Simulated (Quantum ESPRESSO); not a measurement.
## Magnetic state of Fe3Ge from several starts

Aim: find out which collinear order of Fe3Ge costs least.

Program: Quantum ESPRESSO 7.5. Level of theory: PBE; plane waves with GBRV 1.5 PBE potentials, no spin-orbit coupling. Results are calculated unless marked as measured.

## (1) The structure

It takes space group Pm-3m (No. 221, cubic). Conventional cell: a = 3.661 Å, b = 3.661 Å, c = 3.661 Å, α = 90.00°, β = 90.00°, γ = 90.00°. Nearest to Fe lie 4 Ge at 2.59 Å and 8 Fe at 2.59 Å. Nearest to Ge lie 12 Fe at 2.59 Å. Farther neighbours are not listed.

As a file:

```cif
data_structure
_symmetry_space_group_name_H-M 'Pm-3m'
_symmetry_Int_Tables_number 221
_cell_length_a 3.6605
_cell_length_b 3.6605
_cell_length_c 3.6605
_cell_angle_alpha 90.000
_cell_angle_beta 90.000
_cell_angle_gamma 90.000
_cell_volume 49.05
loop_
_atom_site_label
_atom_site_type_symbol
_atom_site_symmetry_multiplicity
_atom_site_Wyckoff_symbol
_atom_site_fract_x
_atom_site_fract_y
_atom_site_fract_z
_atom_site_occupancy
Fe1 Fe 3 c 0.00000 0.50000 0.50000 1
Ge1 Ge 1 a 0.00000 0.00000 0.00000 1
```

The cell comes from Materials Project 2023-11-01, a database of computed structures, and need not be the stable phase.

## (2) Start 1: ferro +++

The signs are those of the starting moments on the seeded atoms, the atoms that are given a moment.

Input file pw.in:

```
&CONTROL
  calculation = 'scf'
  prefix = 'pwscf'
  outdir = './tmp'
  pseudo_dir = './pseudo'
  disk_io = 'nowf'
/
&SYSTEM
  ibrav = 0
  celldm(1) = 8
  nat = 4
  ntyp = 2
  ecutwfc = 40
  ecutrho = 280
  nbnd = 45
  occupations = 'smearing'
  smearing = 'fd'
  degauss = 0.00367493
  nspin = 2
  starting_magnetization(1) = 0.175
  starting_magnetization(2) = 0
/
&ELECTRONS
  conv_thr = 8d-09
  electron_maxstep = 150
  mixing_beta = 0.3
/
ATOMIC_SPECIES
Fe     55.8450 fe_pbe_v1.5.uspp.F.UPF
Ge     72.6300 ge_pbe_v1.4.uspp.F.UPF
CELL_PARAMETERS alat
   0.8646679327313    0.0000000000000    0.0000000000000
   0.0000000000000    0.8646679327313    0.0000000000000
   0.0000000000000    0.0000000000000    0.8646679327313
ATOMIC_POSITIONS crystal
Fe      0.0000000000    0.5000000000    0.5000000000
Fe      0.5000000000    0.5000000000    0.0000000000
Fe      0.5000000000    0.0000000000    0.5000000000
Ge      0.0000000000    0.0000000000    0.0000000000
K_POINTS automatic
8 8 8 0 0 0
```

The run is started by

```console
$ OMP_NUM_THREADS=1 mpirun -n 2 pw.x -nk 2 -in pw.in > pw.out
```

Output:

```text
Program PWSCF v.7.5 starts

     Message from routine setup:
     using ibrav=0 with symmetry is DISCOURAGED, use correct ibrav instead

     K-points division:     npool     =       2
     Subspace diagonalization in iterative solution of the eigenvalue problem:

     G-vector sticks info
     --------------------
     sticks:   dense  smooth     PW     G-vecs:    dense   smooth      PW
     Sum        1069     601    193                26145    11123    2007

     Using Slab Decomposition

     bravais-lattice index     =            0
     lattice parameter (alat)  =       8.0000  a.u.
     unit-cell volume          =     330.9924 (a.u.)^3
     number of atoms/cell      =            4
     number of atomic types    =            2
     number of electrons       =        62.00
     number of Kohn-Sham states=           45
     kinetic-energy cutoff     =      40.0000  Ry
     charge density cutoff     =     280.0000  Ry
     scf convergence threshold =      8.0E-09
     mixing beta               =       0.3000
     number of iterations used =            8  plain     mixing
     Exchange-correlation=  SLA  PW   PBX  PBC
                           (   1   4   3   4   0   0   0)

     celldm(1)=   8.000000  celldm(2)=   0.000000  celldm(3)=   0.000000
     celldm(4)=   0.000000  celldm(5)=   0.000000  celldm(6)=   0.000000

     crystal axes: (cart. coord. in units of alat)
               a(1) = (   0.864668   0.000000   0.000000 )
               a(2) = (   0.000000   0.864668   0.000000 )
               a(3) = (   0.000000   0.000000   0.864668 )

     reciprocal axes: (cart. coord. in units 2 pi/alat)
               b(1) = (  1.156513  0.000000  0.000000 )
               b(2) = (  0.000000  1.156513  0.000000 )
               b(3) = (  0.000000  0.000000  1.156513 )

     PseudoPot. # 1 for Fe read from file:
     fe_pbe_v1.5.uspp.F.UPF
     Pseudo is Ultrasoft + core correction, Zval = 16.0
     Generated by new atomic code, or converted to UPF format
     Using radial grid of  861 points,  6 beta functions with:
                l(1) =   0
                l(2) =   0
                l(3) =   1
                l(4) =   1
                l(5) =   2
                l(6) =   2
     Q(r) pseudized with  8 coefficients,  rinner =    1.000   1.000   1.000
                                                       1.000   1.000

     PseudoPot. # 2 for Ge read from file:
     ge_pbe_v1.4.uspp.F.UPF
     Pseudo is Ultrasoft + core correction, Zval = 14.0
     Generated by new atomic code, or converted to UPF format
     Using radial grid of  873 points,  6 beta functions with:
                l(1) =   0
                l(2) =   0
                l(3) =   1
                l(4) =   1
                l(5) =   2
                l(6) =   2
     Q(r) pseudized with  8 coefficients,  rinner =    1.400   1.400   1.400
                                                       1.400   1.400

     atomic species   valence    mass     pseudopotential
     Fe               16.00    55.84500     Fe( 1.00)
     Ge               14.00    72.63000     Ge( 1.00)

     Starting magnetic structure
     atomic species   magnetization
     Fe              0.175
     Ge              0.000

     48 Sym. Ops., with inversion, found

   Cartesian axes

     site n.     atom                  positions (alat units)
         1        Fe     tau(   1) = (   0.0000000   0.4323340   0.4323340  )
         2        Fe     tau(   2) = (   0.4323340   0.4323340   0.0000000  )
         3        Fe     tau(   3) = (   0.4323340   0.0000000   0.4323340  )
         4        Ge     tau(   4) = (   0.0000000   0.0000000   0.0000000  )

     number of k points=    35  Fermi-Dirac smearing, width (Ry)=  0.0037
                       cart. coord. in units 2pi/alat
        k(    1) = (   0.0000000   0.0000000   0.0000000), wk =   0.0019531
        k(    2) = (   0.0000000   0.0000000   0.1445642), wk =   0.0117188
        k(    3) = (   0.0000000   0.0000000   0.2891283), wk =   0.0117188
        k(    4) = (   0.0000000   0.0000000   0.4336925), wk =   0.0117188
        k(    5) = (   0.0000000   0.0000000  -0.5782567), wk =   0.0058594
        [... 30 further k-points ...]

     Dense  grid:    26145 G-vectors     FFT dimensions: (  40,  40,  40)

     Smooth grid:    11123 G-vectors     FFT dimensions: (  27,  27,  27)

     Check: negative core charge=   -0.000047
     Generating pointlists ...
     new r_m :   0.2522 (alat units)  2.0177 (a.u.) for type    1
     new r_m :   0.2522 (alat units)  2.0177 (a.u.) for type    2

     Initial potential from superposition of free atoms

     starting charge      58.9991, renormalised to      62.0000
     Starting wfcs are   48 randomized atomic wfcs

     Self-consistent Calculation

     iteration #  1     ecut=    40.00 Ry     beta= 0.30
     Davidson diagonalization with overlap
     ethr =  1.00E-02,  avg # of iterations =  3.3

     total energy              =    -964.26876288 Ry
     estimated scf accuracy    <       3.49964937 Ry

     total magnetization       =     6.33 Bohr mag/cell
     absolute magnetization    =     6.60 Bohr mag/cell

     iteration #  2     ecut=    40.00 Ry     beta= 0.30
     Davidson diagonalization with overlap
     ethr =  5.64E-03,  avg # of iterations =  2.0

     total energy              =    -964.64756371 Ry
     estimated scf accuracy    <       0.41926581 Ry

     total magnetization       =     6.56 Bohr mag/cell
     absolute magnetization    =     6.94 Bohr mag/cell

     iteration #  3     ecut=    40.00 Ry     beta= 0.30
     Davidson diagonalization with overlap
     ethr =  6.76E-04,  avg # of iterations =  2.2

     total energy              =    -964.69936207 Ry
     estimated scf accuracy    <       0.07541302 Ry

     total magnetization       =     6.71 Bohr mag/cell
     absolute magnetization    =     7.10 Bohr mag/cell

     [... further iterations left out ...]

     iteration #  9     ecut=    40.00 Ry     beta= 0.30
     Davidson diagonalization with overlap
     ethr =  1.27E-08,  avg # of iterations =  2.0

     total energy              =    -964.71714287 Ry
     estimated scf accuracy    <       0.00000044 Ry

     total magnetization       =     6.63 Bohr mag/cell
     absolute magnetization    =     7.19 Bohr mag/cell

     iteration # 10     ecut=    40.00 Ry     beta= 0.30
     Davidson diagonalization with overlap
     ethr =  7.09E-10,  avg # of iterations =  2.0

     total energy              =    -964.71714334 Ry
     estimated scf accuracy    <       0.00000010 Ry

     total magnetization       =     6.63 Bohr mag/cell
     absolute magnetization    =     7.19 Bohr mag/cell

     iteration # 11     ecut=    40.00 Ry     beta= 0.30
     Davidson diagonalization with overlap
     ethr =  1.59E-10,  avg # of iterations =  2.0

     total energy              =    -964.71714353 Ry
     estimated scf accuracy    <          9.6E-09 Ry

     total magnetization       =     6.63 Bohr mag/cell
     absolute magnetization    =     7.19 Bohr mag/cell

     iteration # 12     ecut=    40.00 Ry     beta= 0.30
     Davidson diagonalization with overlap
     ethr =  1.55E-11,  avg # of iterations =  2.0

     Magnetic moment per site  (integrated on atomic sphere of radius R)
     atom   1 (R=0.252)  charge= 14.6760  magn=  2.2876
     atom   2 (R=0.252)  charge= 14.6760  magn=  2.2876
     atom   3 (R=0.252)  charge= 14.6760  magn=  2.2876
     atom   4 (R=0.252)  charge= 12.2100  magn= -0.1234

     End of self-consistent calculation

     [... lines left out ...]
     the Fermi energy is    17.6035 ev

!    total energy              =    -964.71714369 Ry
     estimated scf accuracy    <          3.0E-10 Ry
     smearing contrib. (-TS)   =      -0.00177307 Ry
     internal energy E=F+TS    =    -964.71537062 Ry

     The total energy is F=E-TS. E is the sum of the following terms:
     one-electron contribution =    -450.32769745 Ry
     hartree contribution      =     269.72167968 Ry
     xc contribution           =    -146.17416785 Ry
     ewald contribution        =    -637.93518501 Ry

     total magnetization       =     6.63 Bohr mag/cell
     absolute magnetization    =     7.19 Bohr mag/cell

     convergence has been achieved in  12 iterations

=------------------------------------------------------------------------------=
   JOB DONE.
=------------------------------------------------------------------------------=
```

It took 25 s on 2 MPI ranks of Intel Xeon 6975P-C (Granite Rapids), shared host; peak memory 0.26 GiB.

Spin moment in the atom's sphere by atom:

| atom | spin moment in the atom's sphere (μB) |
| --- | --- |
| Fe1 | 2.29 |
| Fe2 | 2.29 |
| Fe3 | 2.29 |
| Ge4 | -0.12 |

Numbers from this step:

```
smearing term TS       : 0.02412 eV
magnetization          : 6.632 μB
absolute magnetization : 7.192 μB
final state            : ferromagnetic
```

## (3) Start 2: antiferro q=(0,1/2,1/2) +−+−+−

This order needs a doubled cell of 8 atoms. The wavevector q is in fractions of the reciprocal vectors of the crystal's primitive cell, as the cells of these inputs are built from it; moments change sign between cells as cos(2π q·R).

Input file pw.in:

```
&CONTROL
  calculation = 'scf'
  prefix = 'pwscf'
  outdir = './tmp'
  pseudo_dir = './pseudo'
  disk_io = 'nowf'
/
&SYSTEM
  ibrav = 0
  celldm(1) = 8
  nat = 8
  ntyp = 3
  ecutwfc = 40
  ecutrho = 280
  nbnd = 77
  occupations = 'smearing'
  smearing = 'fd'
  degauss = 0.00367493
  nspin = 2
  starting_magnetization(1) = 0.175
  starting_magnetization(2) = -0.175
  starting_magnetization(3) = 0
/
&ELECTRONS
  conv_thr = 1.6d-08
  electron_maxstep = 150
  mixing_beta = 0.3
/
ATOMIC_SPECIES
Fe1    55.8450 fe_pbe_v1.5.uspp.F.UPF
Fe2    55.8450 fe_pbe_v1.5.uspp.F.UPF
Ge     72.6300 ge_pbe_v1.4.uspp.F.UPF
CELL_PARAMETERS alat
   0.8646679327313    0.0000000000000    0.0000000000000
   0.0000000000000    1.7293358654626    0.0000000000000
   0.0000000000000    0.8646679327313    0.8646679327313
ATOMIC_POSITIONS crystal
Fe1     0.0000000000    0.0000000000    0.5000000000
Fe2     0.0000000000    0.5000000000    0.5000000000
Fe1     0.5000000000    0.2500000000    0.0000000000
Fe2     0.5000000000    0.7500000000    0.0000000000
Fe1     0.5000000000    0.7500000000    0.5000000000
Fe2     0.5000000000    0.2500000000    0.5000000000
Ge      0.0000000000    0.0000000000    0.0000000000
Ge      0.0000000000    0.5000000000    0.0000000000
K_POINTS automatic
8 4 8 0 0 0
```

Output:

```text
[banner, memory and clock lines left out]
Program PWSCF v.7.5 starts

     Message from routine setup:
     using ibrav=0 with symmetry is DISCOURAGED, use correct ibrav instead

     bravais-lattice index     =            0
     lattice parameter (alat)  =       8.0000  a.u.
     unit-cell volume          =     661.9848 (a.u.)^3
     number of atoms/cell      =            8
     number of atomic types    =            3
     number of electrons       =       124.00
     number of Kohn-Sham states=           77
     kinetic-energy cutoff     =      40.0000  Ry
     charge density cutoff     =     280.0000  Ry
     scf convergence threshold =      1.6E-08
     mixing beta               =       0.3000
     number of iterations used =            8  plain     mixing
     Exchange-correlation=  SLA  PW   PBX  PBC
                           (   1   4   3   4   0   0   0)

     celldm(1)=   8.000000  celldm(2)=   0.000000  celldm(3)=   0.000000
     celldm(4)=   0.000000  celldm(5)=   0.000000  celldm(6)=   0.000000

     crystal axes: (cart. coord. in units of alat)
               a(1) = (   0.864668   0.000000   0.000000 )
               a(2) = (   0.000000   1.729336   0.000000 )
               a(3) = (   0.000000   0.864668   0.864668 )

     reciprocal axes: (cart. coord. in units 2 pi/alat)
               b(1) = (  1.156513  0.000000  0.000000 )
               b(2) = (  0.000000  0.578257 -0.578257 )
               b(3) = (  0.000000  0.000000  1.156513 )

     PseudoPot. # 1 for Fe read from file:
     fe_pbe_v1.5.uspp.F.UPF
     Pseudo is Ultrasoft + core correction, Zval = 16.0

     PseudoPot. # 2 for Fe read from file:
     fe_pbe_v1.5.uspp.F.UPF
     Pseudo is Ultrasoft + core correction, Zval = 16.0

     PseudoPot. # 3 for Ge read from file:
     ge_pbe_v1.4.uspp.F.UPF
     Pseudo is Ultrasoft + core correction, Zval = 14.0

     atomic species   valence    mass     pseudopotential
     Fe1              16.00    55.84500     Fe( 1.00)
     Fe2              16.00    55.84500     Fe( 1.00)
     Ge               14.00    72.63000     Ge( 1.00)

     Starting magnetic structure
     atomic species   magnetization
     Fe1             0.175
     Fe2            -0.175
     Ge              0.000

      4 Sym. Ops. (no inversion) found

   Cartesian axes

     site n.     atom                  positions (alat units)
         1        Fe1    tau(   1) = (   0.0000000   0.4323340   0.4323340  )
         2        Fe2    tau(   2) = (   0.0000000   1.2970019   0.4323340  )
         3        Fe1    tau(   3) = (   0.4323340   0.4323340   0.0000000  )
         4        Fe2    tau(   4) = (   0.4323340   1.2970019   0.0000000  )
         5        Fe1    tau(   5) = (   0.4323340   1.7293359   0.4323340  )
         6        Fe2    tau(   6) = (   0.4323340   0.8646679   0.4323340  )
         7        Ge     tau(   7) = (   0.0000000   0.0000000   0.0000000  )
         8        Ge     tau(   8) = (   0.0000000   0.8646679   0.0000000  )

     number of k points=    65  Fermi-Dirac smearing, width (Ry)=  0.0037
                       cart. coord. in units 2pi/alat
        k(    1) = (   0.0000000   0.0000000   0.0000000), wk =   0.0039062
        k(    2) = (   0.0000000   0.0000000   0.1445642), wk =   0.0156250
        k(    3) = (   0.0000000   0.0000000   0.2891283), wk =   0.0156250
        k(    4) = (   0.0000000   0.0000000   0.4336925), wk =   0.0156250
        k(    5) = (   0.0000000   0.0000000  -0.5782567), wk =   0.0039062
        [... 60 further k-points ...]

     Dense  grid:    52293 G-vectors     FFT dimensions: (  40,  75,  54)

     Smooth grid:    22483 G-vectors     FFT dimensions: (  27,  60,  40)

     Check: negative core charge=   -0.000048
     Generating pointlists ...
     new r_m :   0.2522 (alat units)  2.0177 (a.u.) for type    1
     new r_m :   0.2522 (alat units)  2.0177 (a.u.) for type    2
     new r_m :   0.2522 (alat units)  2.0177 (a.u.) for type    3

     Initial potential from superposition of free atoms

     starting charge     117.9982, renormalised to     124.0000
     Starting wfcs are   96 randomized atomic wfcs

     Self-consistent Calculation

     iteration #  1     ecut=    40.00 Ry     beta= 0.30
     Davidson diagonalization with overlap
     ethr =  1.00E-02,  avg # of iterations =  2.0

     total energy              =   -1928.55587418 Ry
     estimated scf accuracy    <       6.87612875 Ry

     total magnetization       =     0.00 Bohr mag/cell
     absolute magnetization    =    12.84 Bohr mag/cell

     iteration #  2     ecut=    40.00 Ry     beta= 0.30
     Davidson diagonalization with overlap
     ethr =  5.55E-03,  avg # of iterations =  2.0

     total energy              =   -1929.17725854 Ry
     estimated scf accuracy    <       0.93896357 Ry

     total magnetization       =    -0.00 Bohr mag/cell
     absolute magnetization    =    13.55 Bohr mag/cell

     [... further iterations left out ...]

     iteration # 20     ecut=    40.00 Ry     beta= 0.30
     Davidson diagonalization with overlap
     ethr =  1.98E-10,  avg # of iterations =  2.0

     total energy              =   -1929.36938830 Ry
     estimated scf accuracy    <       0.00000006 Ry

     total magnetization       =    -0.00 Bohr mag/cell
     absolute magnetization    =    13.59 Bohr mag/cell

     iteration # 21     ecut=    40.00 Ry     beta= 0.30
     Davidson diagonalization with overlap
     ethr =  5.00E-11,  avg # of iterations =  2.0

     Magnetic moment per site  (integrated on atomic sphere of radius R)
     atom   1 (R=0.252)  charge= 14.6686  magn=  2.2167
     atom   2 (R=0.252)  charge= 14.6690  magn= -2.2167
     atom   3 (R=0.252)  charge= 14.6727  magn=  2.1513
     atom   4 (R=0.252)  charge= 14.6727  magn= -2.1513
     atom   5 (R=0.252)  charge= 14.6727  magn=  2.1513
     atom   6 (R=0.252)  charge= 14.6727  magn= -2.1513
     atom   7 (R=0.252)  charge= 12.2144  magn= -0.0026
     atom   8 (R=0.252)  charge= 12.2149  magn=  0.0026

     End of self-consistent calculation

     Number of k-points >= 100: set verbosity='high' to print the bands.

     the Fermi energy is    17.3652 ev

!    total energy              =   -1929.36938832 Ry
     estimated scf accuracy    <          4.5E-09 Ry
     smearing contrib. (-TS)   =      -0.00534891 Ry
     internal energy E=F+TS    =   -1929.36403941 Ry

     The total energy is F=E-TS. E is the sum of the following terms:
     one-electron contribution =    -900.26972445 Ry
     hartree contribution      =     538.97198477 Ry
     xc contribution           =    -292.19592971 Ry
     ewald contribution        =   -1275.87037001 Ry

     total magnetization       =    -0.00 Bohr mag/cell
     absolute magnetization    =    13.59 Bohr mag/cell

     convergence has been achieved in  21 iterations
```

Run time: 5.4 min. Hardware: 2 MPI ranks; peak memory 0.8 GiB; 11 min of CPU time.

Spin moment in the atom's sphere by atom:

| atom | spin moment in the atom's sphere (μB) |
| --- | --- |
| Fe1 | 2.22 |
| Fe2 | -2.22 |
| Fe3 | 2.15 |
| Fe4 | -2.15 |
| Fe5 | 2.15 |
| Fe6 | -2.15 |
| Ge7 | 0.00 |
| Ge8 | 0.00 |

This step gave:

```
smearing term TS       : 0.07278 eV
magnetization          : 0 μB
absolute magnetization : 13.59 μB
final state            : antiferromagnetic
```

(Continued in part 2 of 2.)

[Logs and program files are shortened in this print: banners, set-up blocks, solver, clock and traceback lines can be left out without a mark of their own.]

[Logs are printed without paths, hosts, clocks, repeated set-up lines and the standing remarks that a program may print on its own settings, such as how far it seeks lower states.]

[Hosts, paths, dates, database ids (printed as entryN), source tags and the programs' standing remarks are cut or masked in the printed files.]

[Where a cell is said to come from a database of computed structures, the database is the Materials Project.]
